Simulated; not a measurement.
# V_N in GaN (F-43m), charge 0, part 2 of 2

One charge state (0) of a vacancy in GaN (F-43m), run in a cell of 54 host atoms with 1 N taken out.

Plane-wave PAW DFT, r2SCAN; relaxation and single points of a defect supercell.

So far: The structure; Relaxation, r2SCAN.

**3. Levels and charges at this geometry**

Level of this step: plane-wave PAW DFT, r2SCAN; single point of a neutral defect supercell on the structure relaxed with r2SCAN; PAW set soft_1.

This run also reports how far each state near the gap is spread, and the spin density at the nuclei.

File q0_M1.point/input.yaml:

```yaml
crystal:
  checkpoint: "../q0_M1.relax.run"
  host: checkpoint
basis:
  ecutwfc: 500
  xc_grid: 2
hamiltonian:
  xc: r2scan
  pseudopotentials: { kind: paw, paw: { folder: soft_1 } }
kpoints:
  mp_grid: { grid: [2, 2, 2], shift: [0.5, 0.5, 0.5] }
magnetization:
  spin_polarized: true
  initial_magnetization: 1
  spin_locking: { lock_magnetization: hard }
scf:
  occupations: { method: fixed }
  max_iter: 60
output:
  forces: true
  eigenvalues: true
  charged_corrections:
    epsilon: 6.0
    static_epsilon: 10.56
    defect_position: [0.416667, 0.416667, 0.416667]
  eigenstates: { localisation: true }
  populations: true
  efg: {}
checkpoint:
  read: "../q0_M1.relax.run"
  write: "../q0_M1.point.run"
  compress: false
  write_wavefunctions: false
  write_every: 100000
```

On the command line:

```console
> dft run input.yaml --threads 4 --pin off --max-ram 15073MiB --backend cpu --events-out ev --progress --plain --runs-dir out
```

Numbers of over 12 decimals in the logs are rounded to 6 here.

What it wrote:

```text
[...]
crystal.checkpoint: the structure is that of <dir>, a `relax` run, at its step 5: its result, under r2scan at a charge of 0 e; 53 atoms read, 0 with a starting moment; crystal.structure_sha256 for this input is
[...]
Crystal: 53 atoms, lattice volume = 642.416 Å³
Basis set: ecut = 500 eV, 16361 PW (Γ), exchange–correlation on 144×144×144 points (8 copies of the dense FFT grid, shifted against one another)
Bands: 294, of which v1, the nominal top of the filled ones, is band 241 counted from 1 (240 counted from 0)
Symmetry: 1 space group operations
[...]
k-points: 4 of 8 (time reversal used)
[...]
Stability of the state it starts from, as read at its close in the collinear treatment: not read, because the mixer in use, unlike msr1, does not test its closes by its own steps (another_mixer); its run was given moments
Starting moments: Σ|m| = 1 μB on 53 of 53 sites; this step starts from the density that it was given
[...]
SCF iter   1: F=—  HF=-112372.420455 eV  |F-HF|=—  |Δ(HF+E_count)|=         —  Δρ=1.11e-6 (↑1.09e-6 ↓1.11e-6)  dr2=2.65e-8  dr2_τ=1.14e-10  dr2_m=1.12e-11  M=1.000 μB ∫|m|=1.110 μB  β_m=1.20  ethr=2.04e-11  ⟨swp⟩=3.0  Hψ=5812  notcnv=0
[...]
SCF iter   2: F=-112372.420455 eV  HF=-112372.420455 eV  |F-HF|=2.97e-8  |Δ(HF+E_count)|=   2.94e-8  Δρ=8.84e-7 (↑8.81e-7 ↓8.84e-7)  dr2=1.68e-8  dr2_τ=6.79e-11  dr2_m=5.45e-12  M=1.000 μB ∫|m|=1.110 μB  ethr=5.52e-12  ⟨swp⟩=3.0  Hψ=4319  notcnv=0
SCF 1 converged in 2 iterations: F = -112372.420455 eV  dr2 = 1.68e-8
[...]
this state was not tested for a lower state beside it, because the mixer in use, unlike msr1, does not test its closes by its own steps (another_mixer; see scf.mixing.algorithm and scf.lower_state_search)
SCF converged after 2 iterations
Magnetization: 1.0000 μB (241.0000 up, 240.0000 down)
Absolute magnetization: 1.0698 μB (∫|ρ↑−ρ↓|, with the PAW one-centre terms)
[...]
Per-site moments (μB) at R_I (Å): [(0.000837269, 0.815168), (0.0068585, 0.814186), (0.0052086, 0.814186), [... 50 left out ...]
Free energy (F): -112372.420455 eV
[...]
Internal energy: -112372.420455 eV  (E = F + TS)
E sigma→0 (E₀):  -112372.420455 eV
Fermi energy:    11.228160 (↑ 11.228160, ↓ 8.749499) eV
[...]
--- Forces (eV/Å), atoms counted from 1 ---
  atom   1  Ga    -0.00044072     0.00000320     0.00016216
  atom   2  N      0.00047834     0.00041476     0.00096576
  [... 7 atoms left out ...]
  atom  10  N      0.00164628    -0.00561906    -0.00355170
  [... 11 atoms left out ...]
  atom  22  N     -0.00449398     0.00058749    -0.00298583
  [... 3 atoms left out ...]
  atom  26  N     -0.00045314    -0.00390639     0.00243713
  atom  27  Ga     0.00461187     0.00561753     0.00695276
  atom  28  Ga    -0.00006602    -0.00061867    -0.00156625
  atom  29  N     -0.00387207    -0.00240909    -0.00103191
  [... 2 atoms left out ...]
  atom  32  Ga     0.00118839    -0.00314575     0.00194063
  atom  33  N     -0.00225474    -0.00021579    -0.00332052
  [... 10 atoms left out ...]
  atom  44  Ga    -0.00196678    -0.00091726    -0.00023330
  atom  45  N      0.00083038    -0.00291569    -0.00096276
  [... 8 atoms left out ...]
  max |Σ_I F_I| component: 6.55e-3 eV/Å
--- PAW observables at the nuclei: V_zz in 10²¹ V/m², potentials from the cell's mean, atoms counted from 1 ---
  [... 18 lines on atoms farther from the defect left out ...]
  atom  10  N  V_zz =    +1.108673   η = 0.0874   by run symmetry: allowed
            electrostatic potential = -516.839504 V   contact ρ = 1413.156221 e/Å³   contact ρ_s (e/Å³): all electrons +0.412789, valence +0.409766
  [... 22 lines on atoms farther from the defect left out ...]
  atom  22  N  V_zz =    +1.109322   η = 0.0855   by run symmetry: allowed
[...]
atom  26  N  V_zz =    +1.108031   η = 0.0870   by run symmetry: allowed
[...]
atom  27  Ga V_zz =   +10.170699   η = 0.0011   by run symmetry: allowed
[...]
atom  28  Ga V_zz =    +7.879253   η = 0.0953   by run symmetry: allowed
[...]
atom  29  N  V_zz =    +1.023991   η = 0.0539   by run symmetry: allowed
[...]
atom  32  Ga V_zz =    +7.857668   η = 0.0962   by run symmetry: allowed
[...]
atom  33  N  V_zz =    +1.028091   η = 0.0503   by run symmetry: allowed
[...]
atom  44  Ga V_zz =    +7.883465   η = 0.0942   by run symmetry: allowed
[...]
atom  45  N  V_zz =    +1.025898   η = 0.0551   by run symmetry: allowed
[...]
--- Band table (eV; the first three rows and the last of 8) ---
[...]
[... further k-points left out ...]
--- Löwdin populations: 53 sites ---
  site symbol       q [e]    m [muB]
     0     Ga     12.1795     0.0038
     1      N      5.7932     0.0074
  [... 7 atoms left out ...]
     9      N      5.7824     0.0166
  [... 11 atoms left out ...]
    21      N      5.7823     0.0166
  [... 3 atoms left out ...]
    25      N      5.7823     0.0166
    26     Ga     12.3565     0.0451
    27     Ga     12.4024     0.1473
    28      N      5.7811     0.0221
  [... 2 atoms left out ...]
    31     Ga     12.4027     0.1470
    32      N      5.7811     0.0220
  [... 10 atoms left out ...]
    43     Ga     12.4023     0.1474
    44      N      5.7811     0.0221
  [... 8 atoms left out ...]
  spilling = 0.001644 (of n_electrons = 481.000000)
```

Wall time 1.8 min (4 threads of Arm Neoverse V2, shared host); peak memory 4.9 GiB.

From eigenstates.tsv, first k-point; energies on the run's zero. The participation number counts the atoms that a state is spread over, of 53; bands count from 0.

```tsv
spin	band	energy (eV)	occupation	participation	largest share on	share
down	234	7.907	1.00	32.1	N31	0.05
down	235	8.091	1.00	32.8	N53	0.05
down	236	8.091	1.00	32.8	N53	0.05
down	237	8.365	1.00	19.9	Ga32	0.09
down	238	8.501	1.00	30.3	N49	0.05
down	239	8.501	1.00	30.3	N41	0.05
down	240	11.305	0.00	39.7	Ga27	0.09
down	241	11.989	0.00	17.7	Ga27	0.19
down	242	12.297	0.00	10.2	Ga44	0.24
down	243	12.297	0.00	10.2	Ga28	0.21
down	244	13.206	0.00	49.5	Ga52	0.03
up	235	8.070	1.00	32.9	N53	0.05
up	236	8.070	1.00	32.9	N53	0.05
up	237	8.219	1.00	25.1	Ga32	0.08
up	238	8.481	1.00	29.9	N49	0.05
up	239	8.481	1.00	29.9	N41	0.05
up	240	11.228	1.00	32.4	Ga27	0.11
up	241	11.871	0.00	20.3	Ga27	0.17
up	242	11.906	0.00	9.3	Ga44	0.25
up	243	11.907	0.00	9.2	Ga32	0.22
up	244	13.171	0.00	49.9	Ga52	0.03
up	245	13.214	0.00	49.4	Ga44	0.03
```

Under r2SCAN at the first k-point of a 2×2×2 shifted mesh, the highest filled state is spin up, spread over 32 of 53 atoms, and the lowest empty one, 0.08 eV above it, is spin down, spread over 40 of 53 atoms.

Valence electrons by atom (Löwdin), nearest atoms first, with the excess over far atoms of the same element, which can also hold differences between inequivalent host sites (the log counts sites from 0):

```tsv
atom	distance from the centre (Å)	electrons	excess
Ga44	1.97	12.402	0.220
Ga32	1.97	12.403	0.221
Ga27	1.97	12.357	0.175
Ga28	1.98	12.402	0.220
N26	3.22	5.782	-0.011
N22	3.22	5.782	-0.011
N10	3.22	5.782	-0.011
N45	3.22	5.781	-0.012
```

The atoms' spheres hold 0.41 of the 1 μB, none over 0.03 μB.

Isotropic hyperfine couplings from the contact spin densities (Fermi contact term with core polarisation, no dipolar part), the largest:

```tsv
atom	isotope	distance from the centre (Å)	contact spin density (e/Å³)	A (MHz)
Ga44	69Ga	1.97	5.90	940.8
Ga28	69Ga	1.98	5.90	940.4
Ga32	69Ga	1.97	5.89	939.1
Ga27	69Ga	1.97	1.79	284.9
Ga19	69Ga	4.97	1.24	198.2
Ga3	69Ga	4.98	1.24	198.1
Ga7	69Ga	4.97	1.24	198.0
Ga9	69Ga	4.97	0.728	116.1
Ga25	69Ga	4.97	0.728	116.0
Ga21	69Ga	4.97	0.727	116.0
```

From the caveats of place-levels on the r2SCAN run of this state at a 2×2×2 shifted mesh, each cut to its opening words:

- charge 0 (1 μB): a band-filling correction moves a carrier to the host's band edge, which changes its energy by -0.389 eV
- charge 0 (1 μB): its alignment with the host at atomic sites is doubtful: the mean over the far sites moves by -0.0677 eV from their farther parts to their nearer, more than [...]
- charge 0 (1 μB): flagged: stability check not made

**4. Results**

* charge: 0
* total moment: 1.00 μB, locked in the input
* energy gained in the first finished relaxation of this state as set up: 1.07 eV, from the randomly displaced start
* largest displacement from the ideal sites: 0.01 Å
* atoms nearest to the centre: Ga 1.97, Ga 1.97, Ga 1.97, Ga 1.98, N 3.22, N 3.22, N 3.22, N 3.22, N 3.23, N 3.23, N 3.23, N 3.23, N 3.23, N 3.23 Å
* highest filled state at the first k-point: spin up, spread over 32 of 53 atoms
* lowest empty state at the first k-point: 0.08 eV above it, spin down, spread over 40 of 53 atoms

**Reading.** At charge 0 the cell relaxes by 1.07 eV from its start (a figure that depends in part on that start) in its first finished relaxation; after the last one (r2SCAN) atoms stand up to 0.01 Å from the ideal sites; at the first k-point the highest filled state is spread over 32 of 53 atoms and the lowest empty one lies 0.08 eV above it. place-levels (r2SCAN) holds charge 0 at 1 μB, and puts (+1/0) at 1.99 eV (with band filling) (no change of the lowest state) and (0/−1) at 1.94 eV (with band filling) (no change of the lowest state) above the valence top, with a gap of 1.87 eV. The energy fell by 1.065 eV from the randomly displaced start; against the sites as typed, Ga32 ends farthest off, by 0.01 Å, once the mean shift is taken out. Under r2SCAN at a 2×2×2 shifted mesh, the place-levels run that reads this state adds a band-filling term of -0.39 eV, which it does where it finds carriers beyond a band edge of the host. Under r2SCAN the spin or a carrier reads as spread out; as far as it is, those hyperfine couplings shrink as the cell grows and aren't those of a centre alone. Limits: r2SCAN makes the gap too small and tends to spread out bound carriers.

[Logs are printed without paths, hosts, clocks, repeated set-up lines and the standing remarks that a program may print on its own settings, such as how far it seeks lower states.]

[Hosts, paths, dates, database ids (printed as entryN), source tags and the programs' standing remarks are cut or masked in the printed files.]

[A defect's name tells the site on which it was built; relaxed atoms can leave that site.]

[For some hosts the program warned that the k-mesh of the response run may be too coarse for force constants and the static dielectric constant; such warnings are not shown here.]
